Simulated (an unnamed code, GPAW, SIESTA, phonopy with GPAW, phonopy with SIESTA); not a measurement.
**Sn (Fd-3m): phonons from several programs**

How far do programs and bases agree on the phonons of Sn (Fd-3m)?

Main program and level: unnamed code; DFT PBE, scalar-relativistic, plane waves, PAW (first level).

The database entry behind the starting cell differs from later determinations by our own check (about 0.3 % short, nanocrystals), so it need not match the best structure at ambient conditions.

## 1. The structure

It takes space group Fd-3m (No. 227, cubic). The conventional cell has a = 6.467 Å, b = 6.467 Å, c = 6.467 Å, α = 90.00°, β = 90.00°, γ = 90.00°. Sn has 4 Sn at 2.80 Å nearest.

## 2. A first look

A cheap run with smearing and empty bands tells whether the crystal has a gap, which sets the smearing width and the k meshes later on.

input.yaml

```yaml
crystal:
  lattice:
    - [-3.2333428, 0.0, 3.2333428]
    - [0.0, 3.2333428, 3.2333428]
    - [-3.2333428, 3.2333428, 0.0]
  atoms:
    - { symbol: Sn, position: [0.5, 0.5, 0.5] }
    - { symbol: Sn, position: [0.25, 0.25, 0.25] }
kpoints:
  mp_grid: { grid: [6, 6, 6] }
hamiltonian:
  xc: pbe
scf:
  occupations: { method: gaussian, width: 0.1 }
output:
  forces: true
  stress: true
  eigenvalues: true
```

The run is started by

```
$ dft run input.yaml --threads 4 --pin off --max-ram 17408MiB --backend cpu --events-out ev --progress --plain --runs-dir out
```

Numbers of over 12 decimals in the logs are rounded to 6 here.

What it wrote:

```text
Engine: dft, aarch64-unknown-linux-gnu
Pseudopotentials: kind: paw
Pseudopotential: Sn, paw, valence charge 14, recommended cutoff 420 eV (normal), Sn.paw
Functional definition: PBE
  parameter kappa = 0.804
  parameter beta = 0.066725
  exchange = pbe_x(kappa = kappa, mu = beta*pi^2/3)
  correlation = pbe_c(beta = beta)
Crystal: 2 atoms, lattice volume = 67.606 Å³
Basis set: ecut = 420 eV, 1363 PW (Γ), exchange–correlation on 64×64×64 points (8 copies of the dense FFT grid, shifted against one another)
Bands: 18, of which v1, the nominal top of the filled ones, is band 14 counted from 1 (13 counted from 0)
Symmetry: 48 space group operations
Space group: Fd-3m (ITA 227), of the structure as read, at distance tolerance 4.1e-5 Å
k-points: 16 of 216
Non-local potential: Sn, projectors of the file, l = 0: 2, l = 1: 2, l = 2: 2, l = 3: 2
[...]
E_aug_tail   = -0.000001  (compensation charges beyond the density's cutoff)
  E_ewald      = -2351.022677
  E_smearing   = -0.001450  (= −TS)
  E_closure    = 0.000000  (closes the sum)
  Σ components = -12048.324633   (vs F -12048.324633, Δ=0.00e0)
--- Forces (eV/Å), atoms counted from 1 ---
  atom   1  Sn     0.00000000    -0.00000000    -0.00000000
  atom   2  Sn     0.00000000     0.00000000    -0.00000000
  max |Σ_I F_I| component: 9.25e-18 eV/Å
--- Stress (GPa, compression-positive) ---
        3.880614      -0.000000       0.000000
       -0.000000       3.880614       0.000000
        0.000000       0.000000       3.880614
  P = ⅓ Tr σ = 3.8806 GPa (38.806 kbar)
--- Band table (eV; the first three rows and the last of 16) ---
  k-point 0: bands = [... 10 lower, -2.7046, 7.4125, 8.0577, 8.0577, 8.0577, 10.1313, 10.1313, 10.1313]
  k-point 1: bands = [... 10 lower, -2.4347, 5.1772, 7.6069, 7.6069, 8.5575, 10.7041, 10.7041, 11.3601]
  k-point 2: bands = [... 10 lower, -1.6928, 2.8322, 7.0456, 7.0456, 8.1594, 11.1923, 11.1923, 13.6494]
  k-point 15: bands = [... 10 lower, 0.4714, 0.4714, 5.0117, 5.0117, 10.2702, 10.2702, 13.3674, 13.3674]
[key lines of the parts left out:]
SCF converged after 6 iterations
Free energy (F): -12048.324633 eV
Fermi energy:    7.971252 eV
```

Wall time 0.95 s (4 threads of Arm Neoverse V1, shared host); peak memory 0.31 GiB; 1.9 s of CPU time.

Numbers from this step:

| Quantity | Value |
| --- | --- |
| pressure | 3.881 GPa |
| volume per atom | 33.80 Å³ |
| gap on the k-mesh | 0 eV |

No gap opens on this mesh, so smearing is kept; the start stands at 3.9 GPa.

## 3. Relaxation

Harmonic phonons need atoms free of forces, and the cell at zero pressure is wanted, so the reference level first brings cell and atoms to rest.

Edit input.yaml of step 2 so:

```diff
@@ -9,3 +9,3 @@
 kpoints:
-  mp_grid: { grid: [6, 6, 6] }
+  mp_grid: { grid: [12, 12, 12] }
 hamiltonian:
@@ -18 +18,6 @@
   eigenvalues: true
+relax:
+  adjacent_minimum: "off"
+  f_tol: 0.005
+  max_steps: 80
+  cell: { stress_tol: 0.05 }
```

What it wrote:

```text
[...]
Crystal: 2 atoms, lattice volume = 67.606 Å³
Basis set: ecut = 420 eV, 1363 PW (Γ), exchange–correlation on 64×64×64 points (8 copies of the dense FFT grid, shifted against one another)
Bands: 18, of which v1, the nominal top of the filled ones, is band 14 counted from 1 (13 counted from 0)
Symmetry: 48 space group operations
[...]
k-points: 72 of 1728
[...]
SCF iter   1: F=—  HF=-12048.359814 eV  |F-HF|=—  |Δ(HF+E_count)|=         —  Δρ=6.95e-4  dr2=3.88e-4  ethr=1.77e-3  ⟨swp⟩=5.8  Hψ=6810  notcnv=0
[...]
SCF iter   7: F=-12048.358990 eV  HF=-12048.358990 eV  |F-HF|=8.35e-9  |Δ(HF+E_count)|=   2.82e-7  Δρ=5.23e-6  dr2=1.68e-8  ethr=3.57e-10  ⟨swp⟩=4.0  Hψ=5436  notcnv=0
SCF 1 converged in 7 iterations: F = -12048.358990 eV  dr2 = 1.68e-8
[...]
relax step   1: F+E_penalty+E_count = -12048.35898956 eV  Δ(F+E_penalty+E_count) = +0.000e0 eV  max|allowed force component| = 0.000e0 eV/Å  Δτ_max = 0.0000 Å  P = +3.794 GPa  Ω = 67.606 Å³  (7 SCF iters, dr2 threshold 1.00e-7 eV, accepted)
[...]
relax step   2: F+E_penalty+E_count = -12048.40808754 eV  Δ(F+E_penalty+E_count) = -4.910e-2 eV  max|allowed force component| = 1.373e-17 eV/Å  Δτ_max = 0.0000 Å  P = -1.432 GPa  Ω = 77.107 Å³  energy of the carried Pulay correction = -1.600e-3 eV  (6 SCF iters, dr2 threshold 2.00e-7 eV, accepted)
[...]
relax step   4: F+E_penalty+E_count = -12048.42443675 eV  Δ(F+E_penalty+E_count) = -5.034e-4 eV  max|allowed force component| = 1.156e-17 eV/Å  Δτ_max = 0.0000 Å  P = +0.022 GPa  Ω = 73.674 Å³  energy of the carried Pulay correction = -1.047e-3 eV  (5 SCF iters, dr2 threshold 1.54e-7 eV, accepted)
[...]
relax step   5: F+E_penalty+E_count = -12048.42537873 eV  Δ(F+E_penalty+E_count) = -9.420e-4 eV  max|allowed force component| = 6.957e-18 eV/Å  Δτ_max = 0.0000 Å  P = +0.015 GPa  Ω = 73.674 Å³  stress off target by 1.52e-2 GPa  SCF on the basis re-selected at this cell (its energy is not comparable with the rows above)  (6 SCF iters)
basis re-selected at this cell: Δ(F+E_penalty+E_count) = -9.420e-4 eV, ΔP = -0.007 GPa vs the last step (what re-selecting the basis moved, of the pressure what is left beyond the Pulay correction that the steps carried, after the strain that the cell walked since its last selection, with what the two solves' SCF thresholds leave and, on support functions, any second-order correction that the steps lacked; it is no m [...]
SCF converged after 6 iterations
Free energy (F): -12048.425379 eV
[...]
Internal energy: -12048.424081 eV  (E = F + TS)
E sigma→0 (E₀):  -12048.424730 eV
Entropy (-TS):   -0.001298 eV (-0.649 meV/atom)
Fermi energy:    6.884232 eV
[...]
--- Stress (GPa, compression-positive) ---
        0.015191       0.000000       0.000000
        0.000000       0.015191      -0.000000
        0.000000      -0.000000       0.015191
  P = ⅓ Tr σ = 0.0152 GPa (0.152 kbar)
--- Band table (eV; the first three rows and the last of 72) ---
  k-point 0: bands = [... 10 lower, -3.2141, 5.7617, 6.9938, 6.9938, 6.9938, 9.0553, 9.0553, 9.0553]
  k-point 1: bands = [... 10 lower, -3.1518, 5.1125, 6.8690, 6.8690, 7.2569, 9.2186, 9.2186, 9.2971]
  k-point 2: bands = [... 10 lower, -2.9680, 4.0200, 6.5977, 6.5977, 7.2912, 9.5725, 9.5725, 10.0639]
  k-point 71: bands = [... 10 lower, -0.3163, -0.3163, 4.1700, 4.1700, 10.1108, 10.1108, 10.9158, 10.9158]
--- Relaxed structure (4 steps of the walk, 4 accepted, 1 SCFs on fresh bases) ---
  F+E_penalty+E_count = -12048.42537873 eV   max|allowed force component| = 6.957e-18 eV/Å   (the final SCF, on the basis selected at the relaxed cell)
  cell:  # Å, volume = 73.6742 Å³
    - [-3.327325, 0, 3.327325]
    - [0, 3.327325, 3.327325]
    - [-3.327325, 3.327325, 0]
  atoms:
    - { symbol: Sn, position: [0.5, 0.5, 0.5] }
    - { symbol: Sn, position: [0.25, 0.25, 0.25] }
```

The job ended after 7.6 s (4 threads; peak memory 0.41 GiB).

Step by step:

| step | energy less that of the first step (eV) | largest force component (eV/Å) | pressure (GPa) | volume (Å³) |
| --- | --- | --- | --- | --- |
| 1 | 0.0000 | 0.0000 | 3.79 | 67.61 |
| 2 | -0.0491 | 0.0000 | -1.43 | 77.11 |
| 3 | -0.0649 | 0.0000 | -0.25 | 74.25 |
| 4 | -0.0654 | 0.0000 | 0.02 | 73.67 |
| 5* | -0.0664 | 0.0000 | 0.02 | 73.67 |

Relaxation steps marked * repeat the geometry before them on a plane-wave basis chosen anew for their cell, so energy and pressure can jump there.

The run keeps the 48 symmetry operations that it works with, so distortions that break them were not tested.

| conventional cell, symmetrised | before | after | change |
| --- | --- | --- | --- |
| a (Å) | 6.467 | 6.655 | +2.9 % |
| b (Å) | 6.467 | 6.655 | +2.9 % |
| c (Å) | 6.467 | 6.655 | +2.9 % |
| volume (Å³/atom) | 33.80 | 36.84 | +9.0 % |

The relaxed structure:

```
Sn
1.0
    -3.32732    0.00000    3.32732
     0.00000    3.32732    3.32732
    -3.32732    3.32732    0.00000
Sn
2
Cartesian
  -3.3273 3.3273 3.3273
  -1.6637 1.6637 1.6637
```

Numbers from this step:

* pressure: 0.01519 GPa
* volume per atom: 36.84 Å³

## 4. Relaxation

The search is taken up again from its last cell.

input.yaml, the sections that differ from step 3:

```yaml
crystal:
  lattice:
    - [-3.3273248803, 0.0, 3.3273248803]
    - [0.0, 3.3273248803, 3.3273248803]
    - [-3.3273248803, 3.3273248803, 0.0]
  atoms:
    - { symbol: Sn, position: [0.5, 0.5, 0.5] }
    - { symbol: Sn, position: [0.25, 0.25, 0.25] }
# kpoints, hamiltonian, scf, output, relax: as in step 3
```

What it wrote:

```text
[...]
Crystal: 2 atoms, lattice volume = 73.674 Å³
Basis set: ecut = 420 eV, 1459 PW (Γ), exchange–correlation on 64×64×64 points (8 copies of the dense FFT grid, shifted against one another)
Bands: 18, of which v1, the nominal top of the filled ones, is band 14 counted from 1 (13 counted from 0)
Symmetry: 48 space group operations
[...]
k-points: 72 of 1728
[...]
SCF iter   1: F=—  HF=-12048.426135 eV  |F-HF|=—  |Δ(HF+E_count)|=         —  Δρ=8.46e-4  dr2=1.05e-3  ethr=1.77e-3  ⟨swp⟩=6.0  Hψ=6735  notcnv=0
[...]
SCF iter   7: F=-12048.425379 eV  HF=-12048.425379 eV  |F-HF|=1.18e-8  |Δ(HF+E_count)|=   1.81e-7  Δρ=2.73e-6  dr2=3.47e-9  ethr=3.57e-10  ⟨swp⟩=6.6  Hψ=6258  notcnv=0
SCF 1 converged in 7 iterations: F = -12048.425379 eV  dr2 = 3.47e-9
[...]
relax step   1: F+E_penalty+E_count = -12048.42537873 eV  Δ(F+E_penalty+E_count) = +0.000e0 eV  max|allowed force component| = 4.626e-18 eV/Å  Δτ_max = 0.0000 Å  P = +0.015 GPa  Ω = 73.674 Å³  (7 SCF iters, dr2 threshold 1.00e-7 eV, accepted)
[...]
eigensolver tolerance schedule: the retry pair's looser diagonalisation over-reported the residual by 19343.47 of it (diagonalisation noise at an unbounded share of the residual, at the tolerance the schedule requests for it); recorded, not acted on — ethr = c·dr2/N_el stays at c = 1.0e-1
[...]
SCF 2 converged in 5 iterations: F = -12048.425379 eV  dr2 = 3.04e-12
relax step   2: F+E_penalty+E_count = -12048.42537873 eV  Δ(F+E_penalty+E_count) = -3.189e-9 eV  max|allowed force component| = 2.313e-18 eV/Å  Δτ_max = 0.0000 Å  P = +0.015 GPa  Ω = 73.674 Å³  stress off target by 1.52e-2 GPa  SCF on the basis re-selected at this cell (its energy is not comparable with the rows above)  (5 SCF iters)
[...]
SCF converged after 5 iterations
Free energy (F): -12048.425379 eV
[...]
Internal energy: -12048.424081 eV  (E = F + TS)
E sigma→0 (E₀):  -12048.424730 eV
Entropy (-TS):   -0.001298 eV (-0.649 meV/atom)
Fermi energy:    6.884236 eV
[...]
--- Stress (GPa, compression-positive) ---
        0.015184      -0.000000       0.000000
        0.000000       0.015184      -0.000000
        0.000000      -0.000000       0.015184
  P = ⅓ Tr σ = 0.0152 GPa (0.152 kbar)
--- Band table (eV; the first three rows and the last of 72) ---
  k-point 0: bands = [... 10 lower, -3.2141, 5.7617, 6.9938, 6.9938, 6.9938, 9.0553, 9.0553, 9.0553]
  k-point 1: bands = [... 10 lower, -3.1518, 5.1125, 6.8690, 6.8690, 7.2569, 9.2186, 9.2186, 9.2971]
  k-point 2: bands = [... 10 lower, -2.9680, 4.0200, 6.5978, 6.5978, 7.2912, 9.5725, 9.5725, 10.0639]
  k-point 71: bands = [... 10 lower, -0.3163, -0.3163, 4.1700, 4.1700, 10.1108, 10.1108, 10.9158, 10.9158]
--- Relaxed structure (1 steps of the walk, 1 accepted, 1 SCFs on fresh bases) ---
[...]
cell:  # Å, volume = 73.6742 Å³
    - [-3.3273248803, 0.0, 3.3273248803]
    - [0.0, 3.3273248803, 3.3273248803]
    - [-3.3273248803, 3.3273248803, 0.0]
  atoms:
    - { symbol: Sn, position: [0.5, 0.5, 0.5] }
    - { symbol: Sn, position: [0.25, 0.25, 0.25] }
```

Wall time 3.3 s (4 threads); peak memory 0.41 GiB.

Little changed from the start: no atom moved by 0.005 Å and no cell edge by 0.1 %.

Worked out from the results:

- pressure: 0.01518 GPa

## 5. Tight relaxation

Linear response wants forces and stress near zero, so the relaxation is tightened. Mesh or smearing change with it, which can move the cell a little.

input.yaml, the sections that differ from step 4:

```yaml
scf:
  occupations: { method: methfessel_paxton, width: 0.15 }
output:
  forces: true
  stress: true
  eigenvalues: true
  write_density: true
  write_potential: true
  elf: true
  volumetric_format: npy
relax:
  adjacent_minimum: "off"
  f_tol: 0.001
  max_steps: 60
  cell: { stress_tol: 0.01 }
# crystal, kpoints, hamiltonian: as in step 4
```

What it wrote:

```text
[...]
Crystal: 2 atoms, lattice volume = 73.674 Å³
Basis set: ecut = 420 eV, 1459 PW (Γ), exchange–correlation on 64×64×64 points (8 copies of the dense FFT grid, shifted against one another)
Bands: 18, of which v1, the nominal top of the filled ones, is band 14 counted from 1 (13 counted from 0)
Symmetry: 48 space group operations
[...]
k-points: 72 of 1728
[...]
SCF iter   1: F=—  HF=-12048.425660 eV  |F-HF|=—  |Δ(HF+E_count)|=         —  Δρ=8.46e-4  dr2=1.05e-3  ethr=1.77e-3  ⟨swp⟩=5.4  Hψ=6486  notcnv=0
[...]
SCF iter   7: F=-12048.424903 eV  HF=-12048.424903 eV  |F-HF|=1.24e-8  |Δ(HF+E_count)|=   1.67e-7  S|Δr|=    0.00e0  Δρ=2.46e-6  dr2=2.90e-9  ethr=3.57e-10  ⟨swp⟩=10.4  Hψ=9925  notcnv=0
SCF 1 converged in 7 iterations: F = -12048.424903 eV  dr2 = 2.90e-9
[...]
relax step   1: F+E_penalty+E_count = -12048.42490329 eV  Δ(F+E_penalty+E_count) = +0.000e0 eV  max|allowed force component| = 6.930e-18 eV/Å  Δτ_max = 0.0000 Å  P = +0.013 GPa  Ω = 73.674 Å³  (7 SCF iters, dr2 threshold 1.00e-7 eV, accepted)
[...]
relax step   2: F+E_penalty+E_count = -12048.42489936 eV  Δ(F+E_penalty+E_count) = +3.929e-6 eV  max|allowed force component| = 9.270e-18 eV/Å  Δτ_max = 0.0000 Å  P = -0.004 GPa  Ω = 73.708 Å³  energy of the carried Pulay correction = -4.878e-6 eV  (5 SCF iters, dr2 threshold 3.99e-10 eV, accepted)
[...]
relax step   3: F+E_penalty+E_count = -12048.42490863 eV  Δ(F+E_penalty+E_count) = -9.275e-6 eV  max|allowed force component| = 4.163e-17 eV/Å  Δτ_max = 0.0000 Å  P = -0.004 GPa  Ω = 73.708 Å³  stress off target by 3.75e-3 GPa  SCF on the basis re-selected at this cell (its energy is not comparable with the rows above)  (7 SCF iters)
[...]
SCF converged after 7 iterations
Stability not checked: this state was not tested for a lower state beside it, because cold or Methfessel-Paxton smearing, or corrected tetrahedra, fill the levels in a way that the test cannot read (fill_not_monotonic; see scf.lower_state_search)
Free energy (F): -12048.424909 eV
[...]
Internal energy: -12048.424477 eV  (E = F + TS)
E sigma→0 (E₀):  -12048.424801 eV
Entropy (-TS):   -0.000431 eV (-0.216 meV/atom)
Fermi energy:    6.874467 eV
[...]
--- Stress (GPa, compression-positive) ---
       -0.003753       0.000000      -0.000000
        0.000000      -0.003753      -0.000000
       -0.000000      -0.000000      -0.003753
  P = ⅓ Tr σ = -0.0038 GPa (-0.038 kbar)
--- Band table (eV; the first three rows and the last of 72) ---
  k-point 0: bands = [... 10 lower, -3.2167, 5.7533, 6.9884, 6.9884, 6.9884, 9.0498, 9.0498, 9.0498]
  k-point 1: bands = [... 10 lower, -3.1544, 5.1054, 6.8637, 6.8637, 7.2507, 9.2130, 9.2130, 9.2913]
  k-point 2: bands = [... 10 lower, -2.9707, 4.0139, 6.5927, 6.5927, 7.2849, 9.5667, 9.5667, 10.0574]
  k-point 71: bands = [... 10 lower, -0.3204, -0.3204, 4.1664, 4.1664, 10.1040, 10.1040, 10.9102, 10.9102]
--- Relaxed structure (2 steps of the walk, 2 accepted, 1 SCFs on fresh bases) ---
[...]
cell:  # Å, volume = 73.7082 Å³
    - [-3.327836, 0, 3.327836]
    - [0, 3.327836, 3.327836]
    - [-3.327836, 3.327836, 0]
  atoms:
    - { symbol: Sn, position: [0.500000, 0.500000, 0.500000] }
    - { symbol: Sn, position: [0.250000, 0.250000, 0.250000] }
```

It took 5.2 s on 4 threads; peak memory 0.42 GiB.

Little changed from the start: no atom moved by 0.005 Å and no cell edge by 0.1 %.

Numbers from this step:

| Quantity | Value |
| --- | --- |
| pressure | -0.003753 GPa |
| volume per atom | 36.85 Å³ |

The pressure is down to 0.004 GPa, small enough for phonons.

[end of part 1 of 3]

[Host names and launcher messages were left out of these logs when they were recorded.]

[Logs are printed without paths, hosts, clocks, repeated set-up lines and the standing remarks that a program may print on its own settings, such as how far it seeks lower states.]

[Hosts, paths, dates, database ids (printed as entryN), source tags and the programs' standing remarks are cut or masked in the printed files.]
